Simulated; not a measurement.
# The hydrogen interstitial H_i (antibonding, by N) in GaN (F-43m) at charge 0, part 2 of 2

One charge state (0) of a hydrogen interstitial in GaN (F-43m), run in a cell of 54 host atoms with 1 H put in.

Plane-wave PAW DFT, r2SCAN and HSE06; relaxation and single points of a defect supercell.

So far. Step 3 (Single point): The largest moments in the atoms' spheres: N16 0.03, N32 0.03, N34 0.03, N40 0.02, N24 0.02, N22 0.02 μB.

## 4. Single point, HSE06

Level of this step: plane-wave PAW DFT, HSE06; single point of a supercell; PAW set soft_1.

Exact exchange opens the gap and lessens the self-interaction that spreads bound carriers; this run is a single point, since a relaxation would cost many times more. This run also reports how far each state near the gap is spread, and the spin density at the nuclei.

Contents of q0_M1.hybm/input.yaml:

```yaml
crystal:
  checkpoint: "../q0_M1.relax.run"
  host: checkpoint
basis:
  ecutwfc: 420
  xc_grid: 2
hamiltonian:
  xc: hse06
  pseudopotentials: { kind: paw, paw: { folder: soft_1 } }
kpoints:
  mp_grid: { grid: [2, 2, 2], shift: [0.5, 0.5, 0.5] }
magnetization:
  spin_polarized: true
  initial_magnetization: 1
  spin_locking: { lock_magnetization: hard }
scf:
  occupations: { method: fixed }
  max_iter: 80
output:
  forces: true
  charged_corrections:
    epsilon: 6.0
    static_epsilon: 10.56
    defect_position: [0.460735, 0.284462, 0.460735]
  eigenvalues: true
  eigenstates: { localisation: true }
  efg: {}
checkpoint:
  write: "../q0_M1.hybm.run"
  compress: false
  write_wavefunctions: false
  write_every: 100000
```

On the command line:

```
$ dft run input.yaml --threads 32 --pin off --max-ram 84787MiB --backend cuda --events-out ev --progress --plain --runs-dir out --max-vram 78GiB
```

Numbers of over 12 decimals in the logs are rounded to 6 here.

The log of the run:

```text
[...]
davidson cushion auto → on  (no smearing: the cushion is to keep the highest requested band from converging to the state above it; pin scf.eigensolver.cushion to override)
[...]
Crystal: 55 atoms, lattice volume = 614.353 Å³
Basis set: ecut = 420 eV, 12039 PW (Γ), exchange–correlation on 128×128×128 points (8 copies of the dense FFT grid, shifted against one another)
Bands: 299, of which v1, the nominal top of the filled ones, is band 244 counted from 1 (243 counted from 0)
Symmetry: 1 space group operations
[...]
k-points: 4 of 8 (time reversal used)
[...]
Starting moments: Σ|m| = 1 μB on 55 of 55 sites
[...]
SCF iter   2: F=—  HF=-112547.271462 eV  |Δ(HF+E_count)|=    1.78e1  Δρ=2.80e-2 (↑2.58e-2 ↓2.80e-2)  dr2=8.37e0  dr2_m=1.36e-2  M=1.000 μB ∫|m|=1.033 μB  Hψ=5794
[...]
hybrid SCF converged: 2 outer / 15 inner (+13 warm-up), last move |dexx| = 2.02e-5 eV, tail = 5.70e-7 eV
Magnetization: 1.0000 μB (244.0000 up, 243.0000 down)
Absolute magnetization: 1.0345 μB (∫|ρ↑−ρ↓|, with the PAW one-centre terms)
[...]
Per-site moments (μB) at R_I (Å): [(0.00178011, 0.802846), (0.015146, 0.802997), (0.0038498, 0.802915), [... 6 left out ...]
Free energy (F): -112558.953162 eV
Frozen-core exchange: fock
[...]
Internal energy: -112558.953162 eV  (E = F + TS)
E sigma→0 (E₀):  -112558.953162 eV
Fermi energy:    12.918610 (↑ 13.304925, ↓ 8.848808) eV
[...]
--- Forces (eV/Å), atoms counted from 1 ---
  atom   1  Ga    -0.00554520     0.00214462    -0.00551942
  atom   2  N      0.01067330    -0.00187255     0.01042439
  [... 4 atoms left out ...]
  [... 49 more lines of this table ...]
  max |Σ_I F_I| component: 1.17e-4 eV/Å
[...]
--- Band table (eV; the first three rows and the last of 8) ---
[...]
```

The job ended after 35 s (1 × NVIDIA GB200 with 32 threads of Arm Neoverse V2, shared host; peak memory 4.2 GiB; 4.5 min of CPU time).

Under HSE06 at a 2×2×2 shifted mesh the largest force component on this structure is 0.05 eV/Å.

The largest moments in the atoms' spheres: N32 0.03, N16 0.03, N34 0.02, N40 0.02, N24 0.02, N22 0.02 μB.

Isotropic hyperfine couplings from the contact spin densities (Fermi contact term with core polarisation, no dipolar part), the largest:

| atom | isotope | distance from the centre (Å) | contact spin density (e/Å³) | A (MHz) |
| --- | --- | --- | --- | --- |
| Ga33 | 69Ga | 3.03 | 4.33 | 690.1 |
| Ga21 | 69Ga | 4.30 | 1.38 | 219.7 |
| Ga3 | 69Ga | 4.29 | 1.18 | 187.5 |
| Ga19 | 69Ga | 4.30 | 1.18 | 187.4 |
| Ga25 | 69Ga | 4.87 | 0.736 | 117.3 |

From the caveats of place-levels on the HSE06 run of this state at a 2×2×2 shifted mesh, each cut to its opening words:

- charge 0 (1 μB): a band-filling correction moves a carrier to the host's band edge, which changes its energy by -0.898 eV
- charge 0 (1 μB): flagged: stability check not made

## 5. Summary of results

```
charge                                                                 : 0
total moment                                                           : 1.00 μB, locked in the input
energy gained in the first finished relaxation of this state as set up : 1.94 eV, from the start as set up
largest displacement from the places given at the start (r2SCAN)       : 0.21 Å
neighbours of H55 (r2SCAN)                                             : N 1.04, Ga 2.06, Ga 2.07, Ga 2.07, N 2.28, N 2.28, N 2.28 Å
states at the filling edge (r2SCAN, 2×2×2 shifted mesh)                : highest filled above lowest empty
largest moment in an atom's sphere (r2SCAN, 2×2×2 shifted mesh)        : 0.03 μB on N16, 4.0 Å from the centre; 2 others come within a tenth of that
states at the filling edge (HSE06, 2×2×2 shifted mesh)                 : highest filled above lowest empty
largest moment in an atom's sphere (HSE06, 2×2×2 shifted mesh)         : 0.03 μB on N32, 4.0 Å from the centre; 2 others come within a tenth of that
```

In words: At charge 0 the cell relaxes by 1.94 eV from its start (a figure that depends in part on that start) in its first finished relaxation; after the last one (r2SCAN) atoms stand up to 0.21 Å from the places given at the start. place-levels (HSE06) holds charge 0 at 1 μB, and puts (+1/0) at 3.10 eV (with band filling) and (0/−1) at 4.32 eV (with band filling) above the valence top, with a gap of 3.00 eV. The energy fell by 1.943 eV from the randomly displaced start; against the sites as typed, H55 ends farthest off, by 0.21 Å, once the mean shift is taken out. Under r2SCAN at a 2×2×2 shifted mesh, the highest filled level lies above the lowest empty one, over k-points or spin channels, which fixed occupations don't describe. Under r2SCAN at a 2×2×2 shifted mesh, the place-levels run that reads this state adds a band-filling term of -1.06 eV, which it does where it finds carriers beyond a band edge of the host. Under r2SCAN the spin or a carrier reads as spread out; as far as it is, those hyperfine couplings shrink as the cell grows and aren't those of a centre alone. Under HSE06 at a 2×2×2 shifted mesh, the highest filled level lies above the lowest empty one, over k-points or spin channels, which fixed occupations don't describe. Under HSE06 at a 2×2×2 shifted mesh, the place-levels run that reads this state adds a band-filling term of -0.90 eV, which it does where it finds carriers beyond a band edge of the host. Under HSE06 the spin or a carrier reads as spread out; as far as it is, those hyperfine couplings shrink as the cell grows and aren't those of a centre alone. What this leaves open (r2SCAN results): r2SCAN makes the gap too small and tends to spread out bound carriers.

[Logs are printed without paths, hosts, clocks, repeated set-up lines and the standing remarks that a program may print on its own settings, such as how far it seeks lower states.]

[Hosts, paths, dates, database ids (printed as entryN), source tags and the programs' standing remarks are cut or masked in the printed files.]

[A defect's name tells the site on which it was built; relaxed atoms can leave that site.]

[For some hosts the program warned that the k-mesh of the response run may be too coarse for force constants and the static dielectric constant; such warnings are not shown here.]
